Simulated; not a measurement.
# Cost against accuracy in the optics of Ba2PF (model structure), part 2 of 2

Settings are changed, step by step, from a base run on Ba2PF (model structure). The cell was made here by substitution or stacking, whether or not such a phase is known. It was built so: All Cl replaced by F and N replaced by P in the R-3m structure of Ba2NCl.

DFT, PBE, plane-wave PAW, default files, scalar-relativistic, independent-particle optical response without local fields.

So far, electronic dielectric constant ε∞, mean over x, y and z (by symmetry where fewer were run): step 3 (spectrum) 7.06.

## Step 7: One more variant

In this try the input is made faulty on purpose, to show what that does.

This step: DFT, PBE, plane-wave PAW, default files, scalar-relativistic, independent-particle optical response without local fields.

File input.yaml:

```yaml
crystal:
  lattice:
    - [2.2556008724, 1.3022717709, 6.7995755881]
    - [-2.2556008724, 1.3022717709, 6.7995755881]
    - [0.0, -2.6045435417, 6.7995755881]
  atoms:
    - { symbol: Ba, position: [0.7481342326, 0.7481342326, 0.7481342326] }
    - { symbol: Ba, position: [0.2518657674, 0.2518657674, 0.2518657674] }
    - { symbol: P, position: [0.5, 0.5, 0.5] }
    - { symbol: F, position: [0.0, 0.0, 0.0] }
kpoints:
  mp_grid: { grid: [6, 6, 6] }
scf:
  occupations: { method: fixed }
  max_iter: 60
hamiltonian:
  xc: pbe
  pseudopotentials: { kind: paw }
output:
  optics:
    e_range: [0, 25]
    de: 0.05
    sigma: 0.1
    nscf_kmesh: { grid: [1, 1, 1] }
    bands: auto
    kdotp_interpolation: "off"
```

On the command line:

```sh
$ dft run input.yaml --threads 2 --pin off --max-ram 5120MiB --backend cpu --events-out ev --progress --plain --runs-dir out
```

Numbers of over 12 decimals in the logs are rounded to 6 here.

Log:

```text
[...]
Crystal: 4 atoms, lattice volume = 119.839 Å³
Basis set: ecut = 420 eV, 2345 PW (Γ), FFT grids on a1−a3, a2−a3, a3
Bands: 20, of which v1, the nominal top of the filled ones, is band 16 counted from 1 (15 counted from 0)
Symmetry: 12 space group operations
[...]
k-points: 32 of 216
[...]
SCF iter   1: F=—  HF=-13468.428862 eV  |F-HF|=—  |Δ(HF+E_count)|=         —  Δρ=1.15e-3  dr2=1.62e-3  ethr=1.77e-3  ⟨swp⟩=5.4  Hψ=3025  notcnv=0  defer=55
[...]
SCF iter  11: F=-13468.427680 eV  HF=-13468.427680 eV  |F-HF|=3.64e-12  |Δ(HF+E_count)|=  1.64e-11  Δρ=2.97e-8  dr2=1.91e-12  ethr=1.00e-12  ⟨swp⟩=9.0  Hψ=3612  notcnv=0
SCF 1 converged in 11 iterations: F = -13468.427680 eV  dr2 = 1.91e-12
[...]
NSCF: frozen V_eff on 1 k-points
[...]
WARN: output.optics: on 1 of the rows wanted, those up to 24.945 eV, the energy-loss function is not bounded in the bands left out, and is left empty along some axis. In full: what the bands over the 82 summed would add to eps1, eps2 and the energy-loss function is held between a lower and an upper bound (14 Lanczos steps). eps1, eps2 and their loss function (loss_summed_bands) are given on every row as the summed ba [...]
SCF converged after 11 iterations
Free energy (F): -13468.427680 eV
[...]
Internal energy: -13468.427680 eV  (E = F + TS)
E sigma→0 (E₀):  -13468.427680 eV
Fermi energy:    6.861037 eV
[...]
--- Band table (eV; the first three rows and the last of 32) ---
  k-point 0: bands = [... 12 lower, 2.3066, 5.8824, 6.8291, 6.8291, 8.7549, 9.6893, 9.6893, 10.3645]
  k-point 1: bands = [... 12 lower, 2.3688, 6.0231, 6.4273, 6.8280, 9.2317, 9.4585, 10.1194, 10.5600]
  k-point 2: bands = [... 12 lower, 2.4466, 6.1135, 6.4094, 6.8372, 9.0620, 9.4923, 10.2891, 11.0117]
  k-point 31: bands = [... 12 lower, 2.4000, 5.5806, 6.7708, 6.7708, 9.1757, 9.8131, 10.4324, 10.4324]
```

It took 3.7 s on 2 threads of AMD EPYC 9R45, shared host; peak memory 0.45 GiB; 6.9 s of CPU time.

The run finished. A setting was moved off its sound value on purpose, so it serves as a test and not as the result.

The fault put into the input: one k-point with the interpolation off (output.optics.kdotp_interpolation = "off" and output.optics.nscf_kmesh.grid = [1, 1, 1]).

The cure is to go back to the base run's input.

ε∞ goes from 7.06 to 17.0 and the least direct gap goes from 1.18 to 1.93 eV, in 8.5 % of the base run's time.

The runs together, line E ∥ x or y. Im ε, E ∥ x or y against photon energy; read off at these points:

```csv
photon energy (eV),sound run,this run
0.0,0,0
1.0,0.00561,0
2.0,3.65,130
2.4,5.14,0
2.8,4.27,43.1
3.0,3.66,8.77
3.6,5.59,10.2
4.0,4.94,0.0834
5.0,5.73,3.5e-4
6.0,5.69,0
7.0,3.44,1.11
8.0,1.77,0.0157
9.0,1.41,6.21
10.0,0.980,0.342
11.0,0.643,0.0307
12.0,1.09,0.00553
13.0,0.575,0.590
14.0,1.31,4.36
15.0,1.34,12.5
16.0,1.66,0.0253
16.6,2.75,4.86
17.0,2.38,0.311
18.0,2.18,0.0821
19.0,1.58,-
20.0,1.05,-
21.0,0.887,-
22.0,0.328,-
23.0,0.255,-
24.0,0.304,-
25.0,0.213,-
```

## Step 8: Line shape, Fermi-Dirac derivative

The broadening is typed; it stands in for lifetimes and for the finite mesh, and it sets peak heights.

Changes to input.yaml since step 7:

```diff
@@ -14,3 +14,2 @@
   occupations: { method: fixed }
-  max_iter: 60
 hamiltonian:
@@ -23,4 +22,4 @@
     sigma: 0.1
-    nscf_kmesh: { grid: [1, 1, 1] }
+    scheme: fermi_dirac
+    nscf_kmesh: { grid: [8, 8, 8] }
     bands: auto
-    kdotp_interpolation: "off"
```

Log:

```text
[...]
Crystal: 4 atoms, lattice volume = 119.839 Å³
Basis set: ecut = 420 eV, 2345 PW (Γ), FFT grids on a1−a3, a2−a3, a3
Bands: 20, of which v1, the nominal top of the filled ones, is band 16 counted from 1 (15 counted from 0)
[...]
k-points: 32 of 216
[...]
SCF 1 converged in 11 iterations: F = -13468.427680 eV  dr2 = 1.91e-12
[...]
SCF converged after 11 iterations
Free energy (F): -13468.427680 eV
[...]
Fermi energy:    6.861037 eV
[...]
(head of the table of spectra)
# eps_inf(xx yy zz) = 7.026460 7.026460 7.192242
# eps_inf_bands = all
# eps_inf_summed_bands(xx yy zz) = 7.005684 7.005684 7.171449
# eps_inf_completed(xx yy zz) = 7.026460 7.026460 7.192242
# k_sum = mesh_cells
# eps2_relative_error = 0.0016
# eps_inf_relative_error = 0.0037
# f_sum_n_eff(xx yy zz) = 26.900893 26.900893 26.930457 of n_electrons = 32.000000
# f_sum_n_eff_momentum_only(xx yy zz) = 24.823586 24.823586 24.776876
# n_bands = 81
# n_bands_set_by = photon_energy
# valid_up_to_ev = 26.493734
# evaluated_top_ev = 58.900000
# all_electron_strengths = true
# band_completion = completed
# lanczos_steps = 10
# wanted_up_to_ev = 25.500000
# change_inside_cells = 0.0004 (estimated)
```

Elapsed: 45 s, on 2 threads; peak memory 2 GiB; 89 s of CPU time.

Read-outs, printed or worked out from the files:

- electronic dielectric constant ε∞, mean over x, y and z (by symmetry where fewer were run): 7.082
- absorption onset, first axis (α over 10⁴ cm⁻¹, or the direct gap if that lies higher): 1.183 eV
- main peak of Im epsilon, first axis: 5.082 eV
- photocurrent from vertical transitions in a film 500 nm thick on a perfect mirror (two passes), AM1.5G, no front reflection, all carriers collected: 40.60 mA/cm²
- least direct gap on the mesh: 1.183 eV
- bands summed: 81
- spectra valid up to: 26.49 eV
- program's estimate of the k-sum error in Im epsilon: 0.16 %
- electrons in the f-sum: 26.90

The Im ε, E ∥ x or y has structure finer than the step of the table below, so its rows give means over 1 eV, whole bins alone (the curve runs from 0 to 25 eV). Peaks (eV: height): base run 2.5: 5.34, 3.6: 5.70, 5.1: 6.09, 16.6: 2.75; line shape, Fermi-Dirac derivative 2.5: 4.77, 5.1: 5.79, 16.6: 2.58.

The runs together, line E ∥ x or y. Im ε, E ∥ x or y against photon energy; means over each step:

```csv
photon energy (eV),base run,"line shape, Fermi-Dirac derivative"
1,0.838,0.869
2,3.87,3.82
3,4.52,4.55
4,5.15,5.16
5,5.63,5.61
6,5.34,5.31
7,3.35,3.38
8,1.76,1.75
9,1.21,1.21
10,0.973,0.975
11,0.808,0.820
12,0.948,0.936
13,0.616,0.639
14,1.38,1.36
15,1.66,1.67
16,2.01,2.03
17,2.24,2.22
18,2.13,2.12
19,1.78,1.78
20,1.16,1.17
21,0.843,0.836
22,0.363,0.371
23,0.281,0.283
24,0.319,0.316
```

ε∞ goes from 7.06 to 7.08, the least direct gap stays at 1.18 eV, the onset stays at 1.18 eV and the main peak goes from 5.12 to 5.08 eV, at about the same cost.

## Step 9: Cost and result

Missteps, static runs and runs along another axis are left out of this table.

Times are for 2 threads of AMD EPYC 9R45, shared host. Results by setting:

```csv
no.,run,"electronic dielectric constant ε∞, mean over x, y and z (by symmetry where fewer were run)",least direct gap on the mesh (eV),time,memory (GiB)
1,spectrum,7.061,1.183,44 s,2.0
2,"volume, -10 %",7.359,1.060,37 s,1.9
3,"sum at the mesh points, 8×8×8 (k not converged)",7.082,1.183,13 s,0.81
4,functional revpbe,6.745,1.266,43 s,2.0
5,"line shape, Fermi-Dirac derivative",7.082,1.183,45 s,2.0
```

## Step 10: What came out

| Property | Result |
| --- | --- |
| electronic dielectric constant ε∞, mean over x, y and z (by symmetry where fewer were run) (independent particles) | 7.06 |
| absorption onset, first axis (α over 10⁴ cm⁻¹, or the direct gap if that lies higher) | 1.18 eV |
| main peak of Im epsilon, first axis | 5.12 eV |
| photocurrent from vertical transitions in a film 500 nm thick on a perfect mirror (two passes), AM1.5G, no front reflection, all carriers collected | 40.5 mA/cm² |

What this shows: ε∞, missteps apart, moves most in “functional revpbe” (-4 %) and “volume, -10 %” (+4 %). It changes by under 1 % in “line shape, Fermi-Dirac derivative” and “sum at the mesh points, 8×8×8”. Absorption passes 10⁴ cm⁻¹ from the direct gap on, 1.18 eV, in the infrared, so it absorbs across the visible. Across the runs of step 9 the electronic dielectric constant ε∞, mean over x, y and z (by symmetry where fewer were run) runs from 6.75 (functional revpbe) to 7.36 (volume, -10 %), while the wall time spans a factor of 3.4. Excitons and phonon-assisted transitions are missing, and so are local fields; PBE gaps are as a rule too small, which pulls the onset down and ε∞ up. In the base run ε includes the program's bounded estimate of what the bands above those summed add. Spin-orbit coupling is left out although heavy atoms are present. The cell grew by 10 % in the relaxation, which can come from the guessed start or, where layers or molecules are weakly bound, from the missing dispersion term; a larger cell lowers ε.

[Logs are printed without paths, hosts, clocks, repeated set-up lines and the standing remarks that a program may print on its own settings, such as how far it seeks lower states.]

[Hosts, paths, dates, database ids (printed as entryN), source tags and the programs' standing remarks are cut or masked in the printed files.]
